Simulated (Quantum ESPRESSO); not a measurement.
## Collinear magnetic orders of MnAu2 with Quantum ESPRESSO: start 1: ferro +

Quantum ESPRESSO 7.5; PBE; plane waves with GBRV 1.5 PBE potentials, no spin-orbit coupling.

The signs are those of the starting moments on the seeded atoms, the atoms that are given a moment.

File pw.in:

```
&CONTROL
  calculation = 'scf'
  prefix = 'pwscf'
  outdir = './tmp'
  pseudo_dir = './pseudo'
  disk_io = 'nowf'
/
&SYSTEM
  ibrav = 0
  celldm(1) = 8
  nat = 3
  ntyp = 2
  ecutwfc = 40
  ecutrho = 280
  nbnd = 28
  occupations = 'smearing'
  smearing = 'fd'
  degauss = 0.00367493
  nspin = 2
  starting_magnetization(1) = 0.2333
  starting_magnetization(2) = 0
/
&ELECTRONS
  conv_thr = 6d-09
  electron_maxstep = 150
  mixing_beta = 0.3
/
ATOMIC_SPECIES
Mn     54.9380 mn_pbe_v1.5.uspp.F.UPF
Au    196.9666 au_pbe_v1.uspp.F.UPF
CELL_PARAMETERS alat
  -0.4001773610746    0.4001773610746    1.0340716702279
   0.4001773610746   -0.4001773610746    1.0340716702279
   0.4001773610746    0.4001773610746   -1.0340716702279
ATOMIC_POSITIONS crystal
Mn      0.0000000000    0.0000000000    0.0000000000
Au      0.6603277800    0.6603277800    0.0000000000
Au      0.3396722200    0.3396722200    0.0000000000
K_POINTS automatic
12 12 12 0 0 0
```

Command:

```sh
OMP_NUM_THREADS=1 mpirun -n 4 pw.x -nk 4 -in pw.in > pw.out
```

Before running it: what should come out for the spin moment in the atom's sphere?

The site moments add up to 4.00 μB, near the cell's 4.03 μB; the rest lies between the atoms. Symmetry leaves 2 kinds of site among the 3 atoms, and equivalent atoms carry values of equal size.

Spin density in the ac plane of the conventional cell at fractional y = 0.000, with atoms of Mn and Au within 0.2 Å of it.

Valence density in the ac plane of the conventional cell at fractional y = 0.000, with atoms of Mn and Au within 0.2 Å of it. It is the smooth field of the valence electrons, not physical close to the nuclei.

Spin moment in the atom's sphere by atom:

| atom | spin moment in the atom's sphere (μB) |
| --- | --- |
| Mn1 | 3.91 |
| Au2 | 0.05 |
| Au3 | 0.05 |

This step gave:

```yaml
magnetization: 4.033 μB
absolute_magnetization: 4.327 μB
final_state: ferromagnetic
```

Values in e/Å³, 24 rows by 14 columns, each cell a mean:
```
4.7 3.4 1.3 0.4 0.1 0.0 0.0 0.0 0.0 0.1 0.2 0.6 1.9 3.9
1.1 0.8 0.4 0.2 0.1 0.0 0.0 0.0 0.0 0.0 0.1 0.2 0.5 0.9
0.2 0.1 0.1 0.0 0.0 0.0 0.0 0.0 0.0 0.0 0.0 0.1 0.1 0.1
0.0 0.0 0.0 0.0 0.0 0.0 0.0 0.0 0.0 0.0 0.0 0.0 0.0 0.0
0.0 0.0 0.0 0.0 0.0 0.0 0.0 0.0 0.0 0.0 0.0 0.0 0.0 0.0
0.0 0.0 0.0 0.0 0.0 0.0 0.0 0.0 0.0 0.0 0.0 0.0 0.0 0.0
0.0 0.0 0.0 0.0 0.0 0.0 0.0 0.0 0.0 0.0 0.0 0.0 0.0 0.0
0.1 0.0 0.0 0.0 0.0 0.0 0.0 0.0 0.0 0.0 0.0 0.0 0.0 0.0
0.1 0.1 0.0 0.0 0.0 0.0 0.0 0.0 0.0 0.0 0.0 0.0 0.0 0.1
0.0 0.0 0.0 0.0 0.0 0.0 0.0 0.0 0.0 0.0 0.0 0.0 0.0 0.0
0.0 0.0 0.0 0.0 0.0 0.0 0.0 0.0 0.0 0.0 0.0 0.0 0.0 0.0
0.0 0.0 0.0 0.0 0.0 0.0 0.0 0.0 0.0 0.0 0.0 0.0 0.0 0.0
0.0 0.0 0.0 0.0 0.0 0.0 0.0 0.0 0.0 0.0 0.0 0.0 0.0 0.0
0.0 0.0 0.0 0.0 0.0 0.0 0.0 0.0 0.0 0.0 0.0 0.0 0.0 0.0
0.0 0.0 0.0 0.0 0.0 0.0 0.0 0.0 0.0 0.0 0.0 0.0 0.0 0.0
0.1 0.1 0.0 0.0 0.0 0.0 0.0 0.0 0.0 0.0 0.0 0.0 0.0 0.1
0.1 0.0 0.0 0.0 0.0 0.0 0.0 0.0 0.0 0.0 0.0 0.0 0.0 0.0
0.0 0.0 0.0 0.0 0.0 0.0 0.0 0.0 0.0 0.0 0.0 0.0 0.0 0.0
0.0 0.0 0.0 0.0 0.0 0.0 0.0 0.0 0.0 0.0 0.0 0.0 0.0 0.0
0.0 0.0 0.0 0.0 0.0 0.0 0.0 0.0 0.0 0.0 0.0 0.0 0.0 0.0
0.1 0.1 0.0 0.0 0.0 0.0 0.0 0.0 0.0 0.0 0.0 0.0 0.0 0.1
0.4 0.3 0.2 0.1 0.0 0.0 0.0 0.0 0.0 0.0 0.0 0.1 0.2 0.3
2.5 1.7 0.7 0.3 0.1 0.0 0.0 0.0 0.0 0.0 0.1 0.4 1.0 2.0
5.7 4.6 1.8 0.5 0.2 0.0 0.0 0.0 0.0 0.1 0.2 0.7 2.6 5.1
```
Columns run along a (3.4 Å), rows up along c (8.8 Å), edges of the conventional cell, whose origin can differ from the input's. Atoms in or near the plane, at fractional coordinates: Mn at (0.00, 0.00), Au at (0.00, 0.66), Au at (0.00, 0.34).

Ten steps, logarithmic in the rise over the least value, from '_' (0 e/Å³) to '@' (16 e/Å³), each cell a mean:
```
@@@@##--..__________::==%%@@
****--::____________..::==**
::....__________________..::
____________________________
......________________......
==----::..__________..::--==
**++++--::..______..::==++**
##****==--..______::--++****
##****==--..______::--++****
++++==--::..______..::==++++
----::::..__________..::----
::......______________......
::::....____________....::::
====--::..________..::--====
****++==::..______..--==++**
##****++--..______::--++****
****++==::..______..--++****
++++==--..________..::--==++
::::::..____________....::::
....______________________..
....______________________..
==--::..______________..::--
%%%%++--..__________..--**%%
@@@@##==..__________::++%%@@
```
Columns run along a (3.4 Å), rows up along c (8.8 Å), edges of the conventional cell, whose origin can differ from the input's. Atoms in or near the plane, at fractional coordinates: Mn at (0.00, 0.00), Au at (0.00, 0.66), Au at (0.00, 0.34).

Wall times in the study that this comes from, which may hold more runs than are used here (Quantum ESPRESSO's pw.x, SCF, MnAu2, cutoff 544.2 eV), all on 4 MPI ranks of Intel Xeon 6975P-C (Granite Rapids), shared host:

| level | atoms | k-mesh | wall time |
| --- | --- | --- | --- |
| PBE, spin-polarised | 3 | 12×12×12 | 76 s |
| PBE, spin-polarised | 6 | 6×12×12 | 3.6 min |
| PBE, spin-polarised | 6 | 12×6×12 | 8.4 min |
| PBE, spin-polarised | 6 | 12×12×6 | 5.1 min |
| PBE | 3 | 12×12×12 | 43 s |

[Logs and program files are shortened in this print: banners, set-up blocks, solver, clock and traceback lines can be left out without a mark of their own.]

[Logs are printed without paths, hosts, clocks, repeated set-up lines and the standing remarks that a program may print on its own settings, such as how far it seeks lower states.]

[Hosts, paths, dates, database ids (printed as entryN), source tags and the programs' standing remarks are cut or masked in the printed files.]

[Where a cell is said to come from a database of computed structures, the database is the Materials Project.]
